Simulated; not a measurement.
# TaC (Fm-3m) under biaxial strain in the (111) plane

Aim: how do the optical modes of TaC (Fm-3m) shift and split under this strain?

Main program and level: unnamed code; DFT PBEsol, scalar-relativistic, plane waves, PAW; PAW set soft_1.

The database entry behind the starting cell differs from later determinations by our own check (0.1 to 0.3 % short, probably kX units), so it need not match the best structure at ambient conditions.

**1. Set-up**

The structure is cubic, space group Fm-3m (No. 225). Conventional cell: a = 4.446 Å, b = 4.446 Å, c = 4.446 Å, α = 90.00°, β = 90.00°, γ = 90.00°. Nearest to C lie 6 Ta at 2.22 Å. Ta has 6 C at 2.22 Å nearest. Farther neighbours are not listed.

**2. Bringing the structure to rest**

Harmonic phonons are second derivatives at a point where the forces vanish, and they are wanted at zero stress, so atoms and cell are relaxed first.

Input file input.yaml:

```yaml
crystal:
  lattice:
    - [0.0, 2.223, 2.223]
    - [2.223, 0.0, 2.223]
    - [2.223, 2.223, 0.0]
  atoms:
    - { symbol: C, position: [0.5, 0.5, 0.5] }
    - { symbol: Ta, position: [0.0, 0.0, 0.0] }
kpoints:
  mp_grid: { grid: [16, 16, 16] }
hamiltonian:
  xc: pbesol
  pseudopotentials: { kind: paw, paw: { folder: soft_1 }, xc_functional: pbe }
scf:
  occupations: { method: gaussian, width: 0.1 }
output:
  forces: true
  stress: true
  eigenvalues: true
relax:
  adjacent_minimum: "off"
  f_tol: 0.005
  max_steps: 80
  cell: { stress_tol: 0.05 }
```

Run with:

```sh
$ dft run input.yaml --threads 4 --pin off --max-ram 10240MiB --backend cpu --events-out ev --progress --plain --runs-dir out
```

Numbers of over 12 decimals in the logs are rounded to 6 here.

Output:

```text
Engine: dft, aarch64-unknown-linux-gnu
Pseudopotentials: kind: paw
Pseudopotential: C, paw, valence charge 4, recommended cutoff 420 eV (normal), soft_1/C.paw
Pseudopotential: Ta, paw, valence charge 13, recommended cutoff 420 eV (normal), soft_1/Ta.paw
Functional definition: PBEsol
  exchange = pbesol_x
  correlation = pbesol_c
Crystal: 2 atoms, lattice volume = 21.971 Å³
Basis set: ecut = 420 eV, 411 PW (Γ), exchange–correlation on 48×48×48 points (8 copies of the dense FFT grid, shifted against one another)
Bands: 13, of which v1, the nominal top of the filled ones, is band 9 counted from 1 (8 counted from 0)
Symmetry: 48 space group operations
Space group: Fm-3m (ITA 225), of the structure as read, at distance tolerance 2.8e-5 Å
k-points: 145 of 4096
Non-local potential: C, projectors of the file, l = 0: 2, l = 1: 2, l = 2: 1
Non-local potential: Ta, projectors of the file, l = 0: 3, l = 1: 2, l = 2: 2, l = 3: 1
PAW form: soft (Blöchl's): semilocal exchange-correlation on the pseudo side does not see the compensation charge
PAW frozen core: C, regenerated for the run's functional, and the local potential with it (the file was generated under x = pbe(κ = 0.804, μ = 0.219515), c = pbe(β = 0.066725))
PAW frozen core: Ta, regenerated for the run's functional, and the local potential with it (the file was generated under x = pbe(κ = 0.804, μ = 0.219515), c = pbe(β = 0.066725))
PAW one-centre angular grid: C, 110 points (default); XC on 64 Gauss nodes
PAW one-centre angular grid: Ta, 590 points (default); XC on 64 Gauss nodes
Initial density: superposition of atomic densities (chi_scale 0.1, normalization cell, long waves kept (reshape's long-wave potential 0.00 eV rms))
Initial wavefunctions: pseudopotential atomic-orbital guess
Functional: x = pbesol(κ = 0.804, μ = 0.123457), c = pbesol(β = 0.046)
SCF iter   1: F=—  HF=-10056.303266 eV  |F-HF|=—  |Δ(HF+E_count)|=         —  Δρ=1.03e-1  dr2=3.28e0  ethr=3.10e-3  ⟨swp⟩=5.0  Hψ=8966  notcnv=0
preconditioner: auto → none  [metal: Δε(μ)=0.030 eV  Ē_g=11.084 eV  σ=0.100 eV  W_gap=0.17  n_scr=8 (ndim 8)  ℏωp=23.8 eV  f_vac=0.000  D(μ)=0.80/eV (n_scr^D=8)  sad-step TF]
SCF iter   2: F=—  HF=-10055.886629 eV  |F-HF|=—  |Δ(HF+E_count)|=   4.17e-1  Δρ=7.19e-2  dr2=1.62e0  ethr=3.10e-3  ⟨swp⟩=1.9  Hψ=3378  notcnv=0  defer=49
SCF iter   3: F=—  HF=-10055.465960 eV  |F-HF|=—  |Δ(HF+E_count)|=   4.21e-1  Δρ=7.43e-3  dr2=1.41e-2  ethr=3.10e-3  ⟨swp⟩=2.1  Hψ=3092  notcnv=0  defer=49
SCF iter   4: F=—  HF=-10055.463769 eV  |F-HF|=—  |Δ(HF+E_count)|=   2.19e-3  Δρ=6.74e-4  dr2=3.10e-5  ethr=8.30e-5  ⟨swp⟩=1.1  Hψ=3035  notcnv=0  defer=51
SCF iter   5: F=—  HF=-10055.463854 eV  |F-HF|=—  |Δ(HF+E_count)|=   8.57e-5  Δρ=1.28e-4  dr2=2.35e-6  ethr=1.82e-7  ⟨swp⟩=2.0  Hψ=2968  notcnv=0  defer=51
SCF iter   6: F=—  HF=-10055.463853 eV  |F-HF|=—  |Δ(HF+E_count)|=   8.65e-7  Δρ=5.28e-5  dr2=4.52e-7  ethr=1.38e-8  ⟨swp⟩=2.0  Hψ=3079  notcnv=0  defer=51
SCF iter   7: F=-10055.463853 eV  HF=-10055.463853 eV  |F-HF|=3.72e-8  |Δ(HF+E_count)|=   1.90e-7  Δρ=1.69e-5  dr2=4.86e-8  ethr=5.88e-10  ⟨swp⟩=6.2  Hψ=7972  notcnv=0
SCF 1 converged in 7 iterations: F = -10055.463853 eV  dr2 = 4.86e-8
  greatest PAW one-centre occupation: 0.999 electrons in one spin orbital (limit 2), on the Ta atom at site 1 (counted from 0), in its partial waves of l = 0
relax step   1: F+E_penalty+E_count = -10055.46385325 eV  Δ(F+E_penalty+E_count) = +0.000e0 eV  max|allowed force component| = 4.865e-30 eV/Å  Δτ_max = 0.0000 Å  P = -1.475 GPa  Ω = 21.971 Å³  (7 SCF iters, dr2 threshold 1.00e-7 eV, accepted)
Crystal: 2 atoms, lattice volume = 21.822 Å³
Initial density: handed on by an earlier stage of this run
Initial wavefunctions: those handed on with the density
iter 1 solved again at ethr=2.72e-6 eV; its pass at ethr=3.10e-3 eV (dr2=4.63e-4 eV) is discarded
SCF iter   1: F=—  HF=-10055.464436 eV  |F-HF|=—  |Δ(HF+E_count)|=         —  Δρ=1.30e-3  dr2=4.50e-4  ethr=2.72e-6  ⟨swp⟩=1.0  Hψ=10150  notcnv=0
preconditioner: auto → none  [metal: Δε(μ)=0.055 eV  Ē_g=10.438 eV  σ=0.100 eV  W_gap=0.30  n_scr=8 (ndim 8)  ℏωp=23.8 eV  f_vac=0.000  D(μ)=0.31/eV (n_scr^D=0)]
SCF iter   2: F=—  HF=-10055.464329 eV  |F-HF|=—  |Δ(HF+E_count)|=   1.07e-4  Δρ=4.30e-4  dr2=5.31e-5  ethr=2.65e-6  ⟨swp⟩=1.9  Hψ=2193  notcnv=0
SCF iter   3: F=—  HF=-10055.464316 eV  |F-HF|=—  |Δ(HF+E_count)|=   1.28e-5  Δρ=5.52e-5  dr2=5.09e-7  ethr=3.12e-7  ⟨swp⟩=2.0  Hψ=2266  notcnv=0
iter 4 did not close the SCF: its close was put off for the readings that it lacked (scf_convergence_deferred on its scf_iter line)
SCF iter   4: F=-10055.464316 eV  HF=-10055.464316 eV  |F-HF|=1.40e-9  |Δ(HF+E_count)|=   9.01e-8  Δρ=7.43e-6  dr2=6.95e-9  ethr=2.99e-9  ⟨swp⟩=2.1  Hψ=2392  notcnv=0
iter 5 did not close the SCF: its close was put off for the readings that it lacked (scf_convergence_deferred on its scf_iter line)
SCF iter   5: F=-10055.464316 eV  HF=-10055.464316 eV  |F-HF|=3.64e-12  |Δ(HF+E_count)|=  6.55e-10  Δρ=6.68e-7  dr2=3.53e-11  ethr=4.09e-11  ⟨swp⟩=2.4  Hψ=2868  notcnv=0
SCF iter   6: F=-10055.464316 eV  HF=-10055.464316 eV  |F-HF|=5.46e-12  |Δ(HF+E_count)|=  1.27e-11  Δρ=7.43e-8  dr2=1.53e-12  ethr=1.00e-12  ⟨swp⟩=1.0  Hψ=4521  notcnv=0
SCF 2 converged in 6 iterations: F = -10055.464316 eV  dr2 = 1.53e-12
relax step   2: F+E_penalty+E_count = -10055.46431570 eV  Δ(F+E_penalty+E_count) = -4.624e-4 eV  max|allowed force component| = 2.156e-29 eV/Å  Δτ_max = 0.0000 Å  P = +0.868 GPa  Ω = 21.822 Å³  energy of the carried Pulay correction = +1.751e-4 eV  (6 SCF iters, dr2 threshold 2.00e-7 eV, accepted)
Crystal: 2 atoms, lattice volume = 21.877 Å³
iter 1 solved again at ethr=3.71e-7 eV; its pass at ethr=3.10e-3 eV (dr2=6.31e-5 eV) is discarded
SCF iter   1: F=—  HF=-10055.464415 eV  |F-HF|=—  |Δ(HF+E_count)|=         —  Δρ=4.78e-4  dr2=6.14e-5  ethr=3.71e-7  ⟨swp⟩=1.0  Hψ=10140  notcnv=0
preconditioner: auto → none  [metal: Δε(μ)=0.055 eV  Ē_g=10.408 eV  σ=0.100 eV  W_gap=0.30  n_scr=8 (ndim 8)  ℏωp=23.8 eV  f_vac=0.000  D(μ)=0.32/eV (n_scr^D=0)]
SCF iter   2: F=—  HF=-10055.464400 eV  |F-HF|=—  |Δ(HF+E_count)|=   1.48e-5  Δρ=1.59e-4  dr2=7.27e-6  ethr=3.61e-7  ⟨swp⟩=1.9  Hψ=2189  notcnv=0
iter 3 did not close the SCF: its close was put off for the readings that it lacked (scf_convergence_deferred on its scf_iter line)
SCF iter   3: F=-10055.464398 eV  HF=-10055.464398 eV  |F-HF|=3.29e-8  |Δ(HF+E_count)|=   1.89e-6  Δρ=2.03e-5  dr2=6.91e-8  ethr=4.27e-8  ⟨swp⟩=2.0  Hψ=2271  notcnv=0
iter 4 did not close the SCF: its close was put off for the readings that it lacked (scf_convergence_deferred on its scf_iter line)
SCF iter   4: F=-10055.464398 eV  HF=-10055.464398 eV  |F-HF|=1.84e-10  |Δ(HF+E_count)|=   1.21e-8  Δρ=2.72e-6  dr2=9.27e-10  ethr=4.06e-10  ⟨swp⟩=2.2  Hψ=2421  notcnv=0
iter 5 did not close the SCF: its close was put off for the readings that it lacked (scf_convergence_deferred on its scf_iter line)
SCF iter   5: F=-10055.464398 eV  HF=-10055.464398 eV  |F-HF|=0.00e0  |Δ(HF+E_count)|=  9.82e-11  Δρ=2.39e-7  dr2=4.41e-12  ethr=5.45e-12  ⟨swp⟩=2.4  Hψ=2890  notcnv=0
SCF iter   6: F=-10055.464398 eV  HF=-10055.464398 eV  |F-HF|=3.64e-12  |Δ(HF+E_count)|=  1.82e-12  Δρ=2.50e-8  dr2=1.77e-13  ethr=1.00e-12  ⟨swp⟩=1.0  Hψ=4350  notcnv=0
SCF 3 converged in 6 iterations: F = -10055.464398 eV  dr2 = 1.77e-13
relax step   3: F+E_penalty+E_count = -10055.46439831 eV  Δ(F+E_penalty+E_count) = -8.261e-5 eV  max|allowed force component| = 2.630e-30 eV/Å  Δτ_max = 0.0000 Å  P = -0.005 GPa  Ω = 21.877 Å³  energy of the carried Pulay correction = +1.104e-4 eV  (6 SCF iters, dr2 threshold 2.00e-7 eV, accepted)
Initial wavefunctions: pseudopotential atomic-orbital guess (no wavefunctions were taken with the density)
iter 1 solved again at ethr=4.15e-8 eV; its pass at ethr=3.10e-3 eV (dr2=7.05e-6 eV) is discarded
SCF iter   1: F=—  HF=-10055.464295 eV  |F-HF|=—  |Δ(HF+E_count)|=         —  Δρ=1.24e-5  dr2=5.06e-9  ethr=4.15e-8  ⟨swp⟩=3.0  Hψ=14328  notcnv=0
preconditioner: auto → none  [metal: Δε(μ)=0.055 eV  Ē_g=10.410 eV  σ=0.100 eV  W_gap=0.30  n_scr=8 (ndim 8)  ℏωp=23.8 eV  f_vac=0.000  D(μ)=0.32/eV (n_scr^D=0)]
SCF iter   2: F=—  HF=-10055.464295 eV  |F-HF|=—  |Δ(HF+E_count)|=   2.26e-7  Δρ=6.05e-6  dr2=9.41e-10  ethr=2.98e-11  ⟨swp⟩=2.2  Hψ=3012  notcnv=0
iter 3 did not close the SCF: its close was put off for the readings that it lacked (scf_convergence_deferred on its scf_iter line)
SCF iter   3: F=-10055.464295 eV  HF=-10055.464295 eV  |F-HF|=1.27e-11  |Δ(HF+E_count)|=   1.31e-9  Δρ=6.00e-7  dr2=9.92e-12  ethr=5.54e-12  ⟨swp⟩=2.2  Hψ=3147  notcnv=0
iter 4 did not close the SCF: its close was put off for the readings that it lacked (scf_convergence_deferred on its scf_iter line)
SCF iter   4: F=-10055.464295 eV  HF=-10055.464295 eV  |F-HF|=9.09e-12  |Δ(HF+E_count)|=  1.09e-11  Δρ=4.26e-8  dr2=1.57e-13  ethr=1.00e-12  ⟨swp⟩=1.0  Hψ=1885  notcnv=0
iter 5 did not close the SCF: its close was put off for the readings that it lacked (scf_convergence_deferred on its scf_iter line)
SCF iter   5: F=-10055.464295 eV  HF=-10055.464295 eV  |F-HF|=1.82e-12  |Δ(HF+E_count)|=    0.00e0  Δρ=4.46e-9  dr2=4.26e-15  ethr=1.00e-12  ⟨swp⟩=1.0  Hψ=1885  notcnv=0
iter 6 did not close the SCF: its close was put off for the readings that it lacked (scf_convergence_deferred on its scf_iter line)
SCF iter   6: F=-10055.464295 eV  HF=-10055.464295 eV  |F-HF|=3.64e-12  |Δ(HF+E_count)|=  1.82e-12  Δρ=8.73e-10  dr2=1.32e-16  ethr=1.00e-12  ⟨swp⟩=1.0  Hψ=1885  notcnv=0
SCF iter   7: F=-10055.464295 eV  HF=-10055.464295 eV  |F-HF|=1.82e-12  |Δ(HF+E_count)|=  3.64e-12  Δρ=1.49e-10  dr2=2.87e-18  ethr=1.00e-12  ⟨swp⟩=2.0  Hψ=4794  notcnv=0
SCF 4 converged in 7 iterations: F = -10055.464295 eV  dr2 = 2.87e-18
relax step   4: F+E_penalty+E_count = -10055.46429549 eV  Δ(F+E_penalty+E_count) = +1.028e-4 eV  max|allowed force component| = 3.583e-30 eV/Å  Δτ_max = 0.0000 Å  P = -0.011 GPa  Ω = 21.877 Å³  stress off target by 1.13e-2 GPa  SCF on the basis re-selected at this cell (its energy is not comparable with the rows above)  (7 SCF iters)
basis re-selected at this cell: Δ(F+E_penalty+E_count) = +1.028e-4 eV, ΔP = -0.006 GPa vs the last step (what re-selecting the basis moved, of the pressure what is left beyond the Pulay correction that the steps carried, after the strain that the cell walked since its last selection, with what the two solves' SCF thresholds leave and, on support functions, any second-order correction that the steps lacked; it is no m [...]
SCF converged after 7 iterations
Free energy (F): -10055.464295 eV
Harris-Foulkes:  -10055.464295 eV  (|F-HF|=1.82e-12)
Internal energy: -10055.462720 eV  (E = F + TS)
E sigma→0 (E₀):  -10055.463508 eV
Entropy (-TS):   -0.001576 eV (-0.788 meV/atom)
Fermi energy:    19.951622 eV
--- Per-component energies (eV) ---
  E_band       = -64.278649
  E_kinetic    = 480.740794
  E_local      = -541.347325  (includes V_loc(G=0)·N_el)
  E_nonlocal   = 15.019356
  E_hartree    = 193.706393
  E_xc         = -367.062003
  E_vxc        = -293.306421  (∫ρ·V_xc dr)
  E_paw        = -8277.433900  (= ΣΔE_a)
  E_vpaw       = -112.797959  (= ΣTr[D̂ρ^β])
  E_aug_tail   = 0.000120  (compensation charges beyond the density's cutoff)
  E_ewald      = -1559.320968
  E_core_change = 0.234813  (= ΣΔE_core)
  E_smearing   = -0.001576  (= −TS)
  E_closure    = 0.000000  (closes the sum)
  Σ components = -10055.464295   (vs F -10055.464295, Δ=0.00e0)
--- Forces (eV/Å), atoms counted from 1 ---
  atom   1  C      0.00000000    -0.00000000    -0.00000000
  atom   2  Ta    -0.00000000     0.00000000     0.00000000
  max |Σ_I F_I| component: 5.46e-30 eV/Å
--- Stress (GPa, compression-positive) ---
       -0.011328      -0.000000      -0.000000
       -0.000000      -0.011328      -0.000000
       -0.000000      -0.000000      -0.011328
  P = ⅓ Tr σ = -0.0113 GPa (-0.113 kbar)
--- Band table (eV; the first three rows and the last of 145) ---
  k-point 0: bands = [... 5 lower, 18.6158, 18.6158, 18.6158, 19.5101, 19.5101, 19.5101, 20.6507, 20.6507]
  k-point 1: bands = [... 5 lower, 18.0188, 18.3690, 18.3690, 19.1297, 19.1297, 19.8702, 21.5003, 21.5003]
  k-point 2: bands = [... 5 lower, 16.9850, 17.4988, 17.4988, 19.2950, 19.2950, 20.2880, 22.8624, 22.8624]
  k-point 144: bands = [... 5 lower, 14.6464, 14.9655, 14.9655, 21.6202, 21.6202, 24.1804, 25.0280, 26.5292]
--- Relaxed structure (3 steps of the walk, 3 accepted, 1 SCFs on fresh bases) ---
  F+E_penalty+E_count = -10055.46429549 eV   max|allowed force component| = 3.583e-30 eV/Å   (the final SCF, on the basis selected at the relaxed cell)
  cell:  # Å, volume = 21.8771 Å³
    - [0, 2.219831, 2.219831]
    - [2.219831, 0, 2.219831]
    - [2.219831, 2.219831, 0]
  atoms:
    - { symbol: C, position: [0.5, 0.5, 0.5] }
    - { symbol: Ta, position: [0, 0, 0] }
```

It took 3.8 s on 4 threads of Arm Neoverse V1, shared host; peak memory 0.35 GiB.

Step by step:

```
step  energy less that of the first step (eV)  largest force component (eV/Å)  pressure (GPa)  volume (Å³)
   1                                   0.0000                          0.0000           -1.48        21.97
   2                                  -0.0005                          0.0000            0.87        21.82
   3                                  -0.0005                          0.0000           -0.01        21.88
  4*                                  -0.0004                          0.0000           -0.01        21.88
```

Relaxation steps marked * repeat the geometry before them on a plane-wave basis chosen anew for their cell, so energy and pressure can jump there.

The run keeps the 48 symmetry operations that it works with, so distortions that break them were not tested.

```
conventional cell, symmetrised  before  after  change
                         a (Å)   4.446  4.440  -0.1 %
                         b (Å)   4.446  4.440  -0.1 %
                         c (Å)   4.446  4.440  -0.1 %
              volume (Å³/atom)   10.99  10.94  -0.4 %
```

Final coordinates:

```
C Ta
1.0
     0.00000    2.21983    2.21983
     2.21983    0.00000    2.21983
     2.21983    2.21983    0.00000
C Ta
1 1
Direct
  0.50000 0.50000 0.50000
  0.00000 0.00000 0.00000
```

Numbers from this step:

```yaml
pressure: -0.01133 GPa
volume_per_atom: 10.94 Å³
gap_on_the_k_mesh: 0 eV
```

In this step the volume went from 10.99 to 10.94 Å³/atom.

**3. Tight relaxation**

Phonons need small forces and stress, so the relaxation is finished with tight tolerances on 16×16×16 k points.

input.yaml, the sections that differ from step 2:

```yaml
crystal:
  lattice:
    - [0.0, 2.2198309293, 2.2198309293]
    - [2.2198309293, 0.0, 2.2198309293]
    - [2.2198309293, 2.2198309293, 0.0]
  atoms:
    - { symbol: C, position: [0.5, 0.5, 0.5] }
    - { symbol: Ta, position: [0.0, 0.0, 0.0] }
scf:
  occupations: { method: methfessel_paxton, width: 0.2 }
relax:
  adjacent_minimum: "off"
  f_tol: 0.001
  max_steps: 60
  cell: { stress_tol: 0.01 }
# kpoints, hamiltonian, output: as in step 2
```

Output:

```text
[...]
Crystal: 2 atoms, lattice volume = 21.877 Å³
Basis set: ecut = 420 eV, 411 PW (Γ), exchange–correlation on 48×48×48 points (8 copies of the dense FFT grid, shifted against one another)
Bands: 13, of which v1, the nominal top of the filled ones, is band 9 counted from 1 (8 counted from 0)
Symmetry: 48 space group operations
[...]
k-points: 145 of 4096
[...]
k-point 144: bands = [... 5 lower, 14.6482, 14.9674, 14.9674, 21.6224, 21.6224, 24.1827, 25.0306, 26.5321]
--- Relaxed structure (3 steps of the walk, 3 accepted, 1 SCFs on fresh bases) ---
[...]
cell:  # Å, volume = 21.8750 Å³
    - [0, 2.219761, 2.219761]
    - [2.219761, 0, 2.219761]
    - [2.219761, 2.219761, 0]
  atoms:
    - { symbol: C, position: [0.5, 0.5, 0.5] }
    - { symbol: Ta, position: [0, 0, 0] }
[key lines of the parts left out:]
SCF converged after 3 iterations
Free energy (F): -10055.462641 eV
Fermi energy:    19.955783 eV
P = ⅓ Tr σ = 0.0001 GPa (0.001 kbar)
```

Wall time 3.4 s (4 threads); peak memory 0.34 GiB.

Little changed from the start: no atom moved by 0.005 Å and no cell edge by 0.1 %.

Numbers from this step:

| Property | Result |
| --- | --- |
| pressure | 1.04e-4 GPa |

The forces vanish by symmetry and the pressure is 0.000 GPa, within the tolerances set. The cell now holds 10.94 Å³/atom.

(Continued in part 2 of 3.)

[Logs are printed without paths, hosts, clocks, repeated set-up lines and the standing remarks that a program may print on its own settings, such as how far it seeks lower states.]

[Hosts, paths, dates, database ids (printed as entryN), source tags and the programs' standing remarks are cut or masked in the printed files.]
